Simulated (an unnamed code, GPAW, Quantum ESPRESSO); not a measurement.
# The (001) face of ZrSnTe (12-atom slab): surface electronic structure, part 4 of 10

How far below the vacuum do the levels of the (001) face of ZrSnTe (12-atom slab) lie, and where along the normal do they sit?

What experiments report for this system:
- Band energy, binding energy of the turning point of the alpha2 band along Gamma-X, below Fermi level: 80 meV (ARPES; flux-grown single crystal cleaved in situ, Zr and Te terminated (001) surface; surface-derived band, mainly from the top unit cell; compare with a slab calculation, not bulk). “Emergence of topological bands on the surface of ZrSnTe crystal”, 2016, arxiv:1601.07294.

unnamed code, Quantum ESPRESSO 7.5 and GPAW 26.7.0; DFT, LDA, plane-wave PAW, default files, scalar-relativistic (the session's first sound run).

So far, work function, upper face (eV): step 3 (relaxation, LDA) 4.79; step 4 (bands by layer, LDA) 4.80; step 5 (with spin–orbit coupling, LDA spin-orbit) 4.78.

### Step 6. Core levels by total-energy differences

This step: DFT, LDA, plane-wave PAW, default files, scalar-relativistic (unnamed code).

System of this step: ZrSnTe. The cell holds 48 atoms: 16 Te, 16 Zr and 16 Sn. Cell: a = 8.194 Å, b = 8.194 Å, c = 31.473 Å, α = 90.0°, β = 90.0°, γ = 90.0°. It derives from ZrSnTe. How the cell was made: stoichiometric; both faces alike. Regions: L1, 4 atoms (4 Te); L2, 4 atoms (4 Zr); L3, 8 atoms (8 Sn); mid, 8 atoms (8 Te); rest, 24 atoms (12 Zr, 8 Sn and 4 Te). Vacuum lies along c.

Core levels are what XPS measures. Each chosen atom gets a core hole in a self-consistent pass of its own, in a cell repeated 2×2×1 to part the hole from its images.

Input file input.yaml:

```yaml
crystal:
  lattice:
    - [8.19415852, 0.0, 0.0]
    - [0.0, 8.19415852, 0.0]
    - [0.0, 0.0, 31.47337887]
  atoms:
    - { symbol: Te_h, position: [0.5, 0.25, 0.742364237] }
    - { symbol: Te, position: [0.5, 0.75, 0.742364237] }
    - { symbol: Te, position: [1.0, 0.25, 0.742364237] }
    - { symbol: Te, position: [1.0, 0.75, 0.742364237] }
    - { symbol: Zr_h, position: [0.25, 0.5, 0.7087126672] }
    - { symbol: Zr, position: [0.25, 1.0, 0.7087126672] }
    - { symbol: Zr, position: [0.75, 0.5, 0.7087126672] }
    - { symbol: Zr, position: [0.75, 1.0, 0.7087126672] }
    - { symbol: Sn, position: [0.25, 0.25, 0.637697396] }
    - { symbol: Sn, position: [0.25, 0.75, 0.637697396] }
    - { symbol: Sn, position: [0.75, 0.25, 0.637697396] }
    - { symbol: Sn, position: [0.75, 0.75, 0.637697396] }
    - { symbol: Sn_h, position: [0.5, 0.5, 0.637697396] }
    - { symbol: Sn, position: [0.5, 1.0, 0.637697396] }
    - { symbol: Sn, position: [1.0, 0.5, 0.637697396] }
    - { symbol: Sn, position: [1.0, 1.0, 0.637697396] }
    - { symbol: Zr, position: [0.5, 0.25, 0.566001049] }
    - { symbol: Zr, position: [0.5, 0.75, 0.566001049] }
    - { symbol: Zr, position: [1.0, 0.25, 0.566001049] }
    - { symbol: Zr, position: [1.0, 0.75, 0.566001049] }
    - { symbol: Te_h, position: [0.25, 0.5, 0.53333443] }
    - { symbol: Te, position: [0.25, 1.0, 0.53333443] }
    - { symbol: Te, position: [0.75, 0.5, 0.53333443] }
    - { symbol: Te, position: [0.75, 1.0, 0.53333443] }
    - { symbol: Te, position: [0.5, 0.25, 0.46666557] }
    - { symbol: Te, position: [0.5, 0.75, 0.46666557] }
    - { symbol: Te, position: [1.0, 0.25, 0.46666557] }
    - { symbol: Te, position: [1.0, 0.75, 0.46666557] }
    - { symbol: Zr, position: [0.25, 0.5, 0.433998951] }
    - { symbol: Zr, position: [0.25, 1.0, 0.433998951] }
    - { symbol: Zr, position: [0.75, 0.5, 0.433998951] }
    - { symbol: Zr, position: [0.75, 1.0, 0.433998951] }
    - { symbol: Sn, position: [0.25, 0.25, 0.362302604] }
    - { symbol: Sn, position: [0.25, 0.75, 0.362302604] }
    - { symbol: Sn, position: [0.75, 0.25, 0.362302604] }
    - { symbol: Sn, position: [0.75, 0.75, 0.362302604] }
    - { symbol: Sn, position: [0.5, 0.5, 0.362302604] }
    - { symbol: Sn, position: [0.5, 1.0, 0.362302604] }
    - { symbol: Sn, position: [1.0, 0.5, 0.362302604] }
    - { symbol: Sn, position: [1.0, 1.0, 0.362302604] }
    - { symbol: Zr, position: [0.5, 0.25, 0.2912873328] }
    - { symbol: Zr, position: [0.5, 0.75, 0.2912873328] }
    - { symbol: Zr, position: [1.0, 0.25, 0.2912873328] }
    - { symbol: Zr, position: [1.0, 0.75, 0.2912873328] }
    - { symbol: Te, position: [0.25, 0.5, 0.257635763] }
    - { symbol: Te, position: [0.25, 1.0, 0.257635763] }
    - { symbol: Te, position: [0.75, 0.5, 0.257635763] }
    - { symbol: Te, position: [0.75, 1.0, 0.257635763] }
kpoints:
  mp_grid: { grid: [6, 6, 1] }
scf:
  occupations: { method: fermi_dirac, width: 0.05 }
  n_extra_bands: 11
hamiltonian:
  xc: lda
  pseudopotentials: { kind: paw }
output:
  forces: true
  write_potential: true
  volumetric_format: []
  core_levels:
    shells: { Sn_h: "3d", Zr_h: "3d", Te_h: "3d" }
    counted_from: fermi_level
    add_spin: false
```

Launch:

```console
> dft run input.yaml --threads 4 --pin off --max-ram 14336MiB --backend cpu --events-out ev --progress --plain --runs-dir out
```

Numbers of over 12 decimals in the logs are rounded to 6 here.

The log of the run:

```text
scf.n_extra_bands = 11 over 336 filled bands (N_el = 672.0): the run solves 347 bands
Engine: dft, x86_64-unknown-linux-gnu
Pseudopotentials: kind: paw
Pseudopotential: Te, paw, valence charge 16, recommended cutoff 420 eV (normal), Te.paw
Pseudopotential: Zr, paw, valence charge 12, recommended cutoff 420 eV (normal), Zr.paw
Pseudopotential: Sn, paw, valence charge 14, recommended cutoff 420 eV (normal), Sn.paw
Functional definition: SPW92
  exchange = slater_x
  correlation = pw_c
Crystal: 48 atoms, lattice volume = 2113.256 Å³
Basis set: ecut = 420 eV, 41441 PW (Γ)
Bands: 347, of which v1, the nominal top of the filled ones, is band 336 counted from 1 (335 counted from 0)
Symmetry: 1 space group operations
Space group: P1 (ITA 1), of the structure as read, at distance tolerance 1.3e-4 Å
k-points: 20 of 36 (time reversal used)
Non-local potential: Te, projectors of the file, l = 0: 2, l = 1: 2, l = 2: 2, l = 3: 2
Non-local potential: Zr, projectors of the file, l = 0: 3, l = 1: 2, l = 2: 2, l = 3: 2
Non-local potential: Sn, projectors of the file, l = 0: 2, l = 1: 2, l = 2: 2, l = 3: 2
PAW form: soft (Blöchl's): semilocal exchange-correlation on the pseudo side does not see the compensation charge
PAW frozen core: Te, regenerated for the run's functional, and the local potential with it (the file was generated under x = pbe(κ = 0.804, μ = 0.219515), c = pbe(β = 0.066725))
PAW frozen core: Zr, regenerated for the run's functional, and the local potential with it (the file was generated under x = pbe(κ = 0.804, μ = 0.219515), c = pbe(β = 0.066725))
PAW frozen core: Sn, regenerated for the run's functional, and the local potential with it (the file was generated under x = pbe(κ = 0.804, μ = 0.219515), c = pbe(β = 0.066725))
PAW one-centre angular grid: Te, 590 points (default); XC on 64 Gauss nodes
PAW one-centre angular grid: Zr, 590 points (default); XC on 64 Gauss nodes
PAW one-centre angular grid: Sn, 590 points (default); XC on 64 Gauss nodes
Initial density: superposition of atomic densities (neutral atoms: chi_scale 0, normalization atom), corrected by the library's trained network
Initial wavefunctions: pseudopotential atomic-orbital guess
Functional: x = slater, c = lda
SCF iter   1: F=—  HF=-268578.747877 eV  |F-HF|=—  |Δ(HF+E_count)|=         —  Δρ=5.37e-3  dr2=4.59e-1  ethr=1.77e-3  ⟨swp⟩=8.8  Hψ=21250  notcnv=0
preconditioner: auto → LDOS  [metal: Δε(μ)=0.083 eV  Ē_g=5.258 eV  σ=0.050 eV  W_gap=0.38  n_scr=398 (ndim 8)  ℏωp=12.1 eV  f_vac=0.417  D(μ)=13.45/eV (n_scr^D=38)  β→1.0]
SCF iter   2: F=—  HF=-268578.695279 eV  |F-HF|=—  |Δ(HF+E_count)|=   5.26e-2  Δρ=2.25e-3  dr2=2.32e-1  ethr=6.83e-5  ⟨swp⟩=5.9  Hψ=19488  notcnv=0
SCF iter   3: F=—  HF=-268578.637745 eV  |F-HF|=—  |Δ(HF+E_count)|=   5.75e-2  Δρ=5.54e-4  dr2=2.52e-2  ethr=3.45e-5  ⟨swp⟩=3.4  Hψ=11420  notcnv=0
SCF iter   4: F=—  HF=-268578.634053 eV  |F-HF|=—  |Δ(HF+E_count)|=   3.69e-3  Δρ=1.91e-4  dr2=1.58e-3  ethr=3.75e-6  ⟨swp⟩=2.5  Hψ=13585  notcnv=0
SCF iter   5: F=—  HF=-268578.633812 eV  |F-HF|=—  |Δ(HF+E_count)|=   2.40e-4  Δρ=4.08e-5  dr2=8.93e-5  ethr=2.35e-7  ⟨swp⟩=3.1  Hψ=14779  notcnv=0
SCF iter   6: F=—  HF=-268578.633807 eV  |F-HF|=—  |Δ(HF+E_count)|=   5.18e-6  Δρ=1.34e-5  dr2=5.14e-6  ethr=1.33e-8  ⟨swp⟩=3.3  Hψ=14210  notcnv=0
SCF iter   7: F=—  HF=-268578.633813 eV  |F-HF|=—  |Δ(HF+E_count)|=   6.00e-6  Δρ=5.41e-6  dr2=1.04e-6  ethr=7.64e-10  ⟨swp⟩=3.4  Hψ=15141  notcnv=0
SCF iter   8: F=-268578.633814 eV  HF=-268578.633814 eV  |F-HF|=7.31e-8  |Δ(HF+E_count)|=   4.10e-7  Δρ=1.32e-6  dr2=5.42e-8  ethr=1.49e-11  ⟨swp⟩=21.7  Hψ=61096  notcnv=0
SCF 1 converged in 8 iterations: F = -268578.633814 eV  dr2 = 5.42e-8
[...]
WARN: The output density's exchange-correlation potential varies sharply where the density is thin. Do not read a vacuum level from v_tot or v_xc, or from such a field of the output density. On a cell that repeats whose density bears no net charge and no dipole along the vacuum's axis use v_es (v_loc + v_h of the components); under efield.dipole_correction with no amplitude use v_es + v_field, which holds any externa [...]
── core hole 1/4: 3d of Te_h 0 ──
── 3d of Te_h 0: 572.415 eV over the cell without the hole, in 11 iterations ──
── core hole 2/4: 3d of Zr_h 4 ──
```

It took 27 min on 4 threads of Intel Xeon Platinum 8375C at 2.90GHz (Ice Lake), shared host; peak memory 11 GiB.

The run was cut off at the time limit after its SCF loop had closed; no result of it is taken.

(Continued in part 5 of 10.)

[Logs are printed without paths, hosts, clocks, repeated set-up lines and the standing remarks that a program may print on its own settings, such as how far it seeks lower states.]

[Hosts, paths, dates, database ids (printed as entryN), source tags and the programs' standing remarks are cut or masked in the printed files.]

[Maps of the electrostatic potential energy from the unnamed code leave out the sawtooth potential of an applied field or a dipole correction, so their vacuum need not be flat; work functions include it.]
